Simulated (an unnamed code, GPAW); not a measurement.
# Cost against accuracy in the optics of BaSrP (model structure), part 2 of 2

How far do the settings move the optical read-outs of BaSrP (model structure)? The cell was made here by substitution or stacking, whether or not such a phase is known. The cell is first relaxed with the unnamed code.

GPAW 26.7.0; DFT, PBE, plane-wave PAW (GPAW data sets), scalar-relativistic, RPA, optical limit.

So far. Step 3 (Ground state): There are states at the Fermi level within the smearing, so the occupations stay smeared and the carriers get a Drude term.

## (8) One more variant

In this try the input is made faulty on purpose, to show what that does.

Contents of df.py:

```python
from gpaw.response.df import DielectricFunction

df = DielectricFunction('full.gpw', frequencies={'type': 'nonlinear', 'domega0': 0.03, 'omega2': 8},
                        ecut=80,
                        eta=0.05,
                        nbands=61,
                        truncation='2D',
                        rate=0.2,
                        intraband=False,
                        txt='df.txt')
for direction in ['x']:
    df.get_polarizability(xc='RPA', direction=direction, filename=f'df_{direction}.csv')
```

Command:

```console
$ OMP_NUM_THREADS=1 python df.py
```

The program printed:

```text
Using integrator: PointIntegrator
NonLinearFrequencyDescriptor(from 0.000 to 51.018 eV, 468 points)
Nonperiodic BCs:  [False False  True]
Using integrator: PointIntegrator
NonLinearFrequencyDescriptor(from 0.000 to 51.018 eV, 468 points)
Nonperiodic BCs:  [False False  True]

Calculating chi0 body with:
    Ground state adapter containing:
    Number of spins: 1
    Number of kpoints: 400
    Number of irreducible kpoints: 44
    Number of completely occupied states: 12
    Number of partially occupied states: 15

    Linear response parametrization:
    q_c: [0.0, 0.0, 0.0]
    Number of frequency points: 468
    Planewave cutoff: 80.0
    Number of bands: 61
    Number of planewaves: 549
    Broadening (eta): 0.05

Integrating chi0 body.

Symmetries of q_c:
    Direct symmetries (Uq -> q): 6
    Indirect symmetries (TUq -> q): 6
In total 12 allowed symmetries.

44 groups of equivalent kpoints. 89.0% reduction.

Integral kind: spectral function

Calculating chi0 optical extensions with:
    Ground state adapter containing:
    Number of spins: 1
    Number of kpoints: 400
    Number of irreducible kpoints: 44
    Number of completely occupied states: 12
    Number of partially occupied states: 15

    Linear response parametrization:
    Number of frequency points: 468
    Planewave cutoff: 80.0
    Number of bands: 61
    Number of planewaves: 549
    Broadening (eta): 0.05
Integrating chi0 head and wings.

Symmetries of q_c:
    Direct symmetries (Uq -> q): 6
    Indirect symmetries (TUq -> q): 6
In total 12 allowed symmetries.

44 groups of equivalent kpoints. 89.0% reduction.

Integral kind: spectral function wings
```

The run finished. A setting was moved off its sound value on purpose, so it serves as a test and not as the result.

The fault put into the input: the carriers' term left out of a metal.

The base run's input doesn't have this fault.

The absorbance of the free sheet has structure finer than the step of the table below, so its rows give means over 0.5 eV, whole bins alone (the curve runs from 0.619 to 13.1 eV). Peaks (eV: height): sound run 2.55: 7.50, 3.55: 8.28, 3.98: 7.56, 4.84: 6.33, 5.97: 6.95, 6.71: 9.36; this run 2.55: 7.40, 3.55: 8.24, 3.98: 7.52, 4.84: 6.30, 5.97: 6.94, 6.71: 9.35.

The runs together. Table of absorbance of the free sheet by photon energy; means over each step:

| photon energy (eV) | sound run (%) | this run (%) |
| --- | --- | --- |
| 1.0 | 1.31 | 0.644 |
| 1.5 | 0.931 | 0.628 |
| 2.0 | 2.74 | 2.58 |
| 2.5 | 6.00 | 5.90 |
| 3.0 | 4.97 | 4.90 |
| 3.5 | 6.86 | 6.81 |
| 4.0 | 6.08 | 6.04 |
| 4.5 | 5.18 | 5.15 |
| 5.0 | 5.26 | 5.24 |
| 5.5 | 4.80 | 4.78 |
| 6.0 | 6.46 | 6.45 |
| 6.5 | 8.00 | 7.98 |
| 7.0 | 7.18 | 7.17 |
| 7.5 | 5.24 | 5.23 |
| 8.0 | 3.57 | 3.56 |
| 8.5 | 2.66 | 2.65 |
| 9.0 | 2.59 | 2.58 |
| 9.5 | 2.54 | 2.53 |
| 10.0 | 2.48 | 2.48 |
| 10.5 | 2.08 | 2.08 |
| 11.0 | 2.17 | 2.16 |
| 11.5 | 1.85 | 1.85 |
| 12.0 | 1.43 | 1.42 |
| 12.5 | 1.47 | 1.47 |

## (9) Carrier damping, 0.4 eV

The Drude term's damping is changed.

Edit df.py of step 8 so:

```diff
@@ -7,4 +7,3 @@
                         truncation='2D',
-                        rate=0.2,
-                        intraband=False,
+                        rate=0.4,
                         txt='df.txt')
```

Command:

```console
$ OMP_NUM_THREADS=1 python df.py
```

The program printed:

```text
Using integrator: PointIntegrator
NonLinearFrequencyDescriptor(from 0.000 to 51.018 eV, 468 points)
Nonperiodic BCs:  [False False  True]
Using integrator: PointIntegrator
NonLinearFrequencyDescriptor(from 0.000 to 51.018 eV, 468 points)
Nonperiodic BCs:  [False False  True]
Using integrator: PointIntegrator

Calculating chi0 body with:
    Ground state adapter containing:
    Number of spins: 1
    Number of kpoints: 400
    Number of irreducible kpoints: 44
    Number of completely occupied states: 12
    Number of partially occupied states: 15

[...]
Integral kind: spectral function wings

Calculating drude chi0 with:
    Number of frequency points:468
    Plasma frequency decay rate: 0.4 eV

    Ground state adapter containing:
    Number of spins: 1
    Number of kpoints: 400
    Number of irreducible kpoints: 44
    Number of completely occupied states: 12
    Number of partially occupied states: 15

Symmetries of q_c:
    Direct symmetries (Uq -> q): 6
    Indirect symmetries (TUq -> q): 6
In total 12 allowed symmetries.

44 groups of equivalent kpoints. 89.0% reduction.

Integral kind: intraband
Plasma frequency:
[[1.35-0.j 0.  -0.j 0.  +0.j]
 [0.  -0.j 1.35-0.j 0.  -0.j]
 [0.  +0.j 0.  -0.j 0.01-0.j]]
```

The runs together. Absorbance of the free sheet against photon energy; read off at these points:

| photon energy (eV) | base run (%) | carrier damping, 0.4 eV (%) |
| --- | --- | --- |
| 1.00 | 1.11 | - |
| 1.50 | 1.01 | 1.25 |
| 2.00 | 2.28 | 2.43 |
| 2.50 | 6.98 | 7.07 |
| 3.00 | 5.66 | 5.73 |
| 3.50 | 8.17 | 8.21 |
| 4.00 | 7.29 | 7.33 |
| 4.50 | 5.17 | 5.20 |
| 5.00 | 5.01 | 5.03 |
| 5.50 | 4.59 | 4.61 |
| 6.00 | 6.63 | 6.65 |
| 6.50 | 8.71 | 8.72 |
| 6.71 | 9.36 | 9.37 |
| 7.00 | 7.18 | 7.19 |
| 7.50 | 5.65 | 5.66 |
| 8.00 | 3.58 | 3.59 |
| 8.50 | 2.59 | 2.60 |
| 9.00 | 2.78 | 2.79 |
| 9.50 | 2.52 | 2.53 |
| 10.00 | 2.52 | 2.53 |
| 10.50 | 1.93 | 1.93 |
| 11.00 | 2.19 | 2.20 |
| 11.50 | 1.84 | 1.85 |
| 12.00 | 1.38 | 1.38 |
| 12.50 | 1.50 | 1.50 |
| 13.00 | 1.66 | 1.66 |

The most distinct maxima of the absorbance of the free sheet (base run) lie at 2.55, 3.55, 3.98, 5.97 and 6.71 eV, the highest at 6.71 eV.

## (10) Outcome

In words: The carriers' damping of 0.2 eV is typed, not computed; it shapes the response at the lowest energies. Spin-orbit coupling is left out although heavy atoms are present. The curves end at 13 eV, about where the summed bands run out. GPAW gives the polarisability directly, with the Coulomb interaction cut off across the sheet. GPAW's carrier term has the form −ωp²/(ω + i·rate)², which damps like twice the rate and fails at low energy, so the curves leave the lowest energies out. In the base run the sum runs over mesh points 0.08 Å⁻¹ apart with no interpolation, so peaks are partly noise of the mesh, and the Drude plasma energy, a sum over the Fermi surface, isn't converged.

[Machine, clock and banner lines and Python warnings are left out of the logs.]

[Logs are printed without paths, hosts, clocks, repeated set-up lines and the standing remarks that a program may print on its own settings, such as how far it seeks lower states.]

[Hosts, paths, dates, database ids (printed as entryN), source tags and the programs' standing remarks are cut or masked in the printed files.]
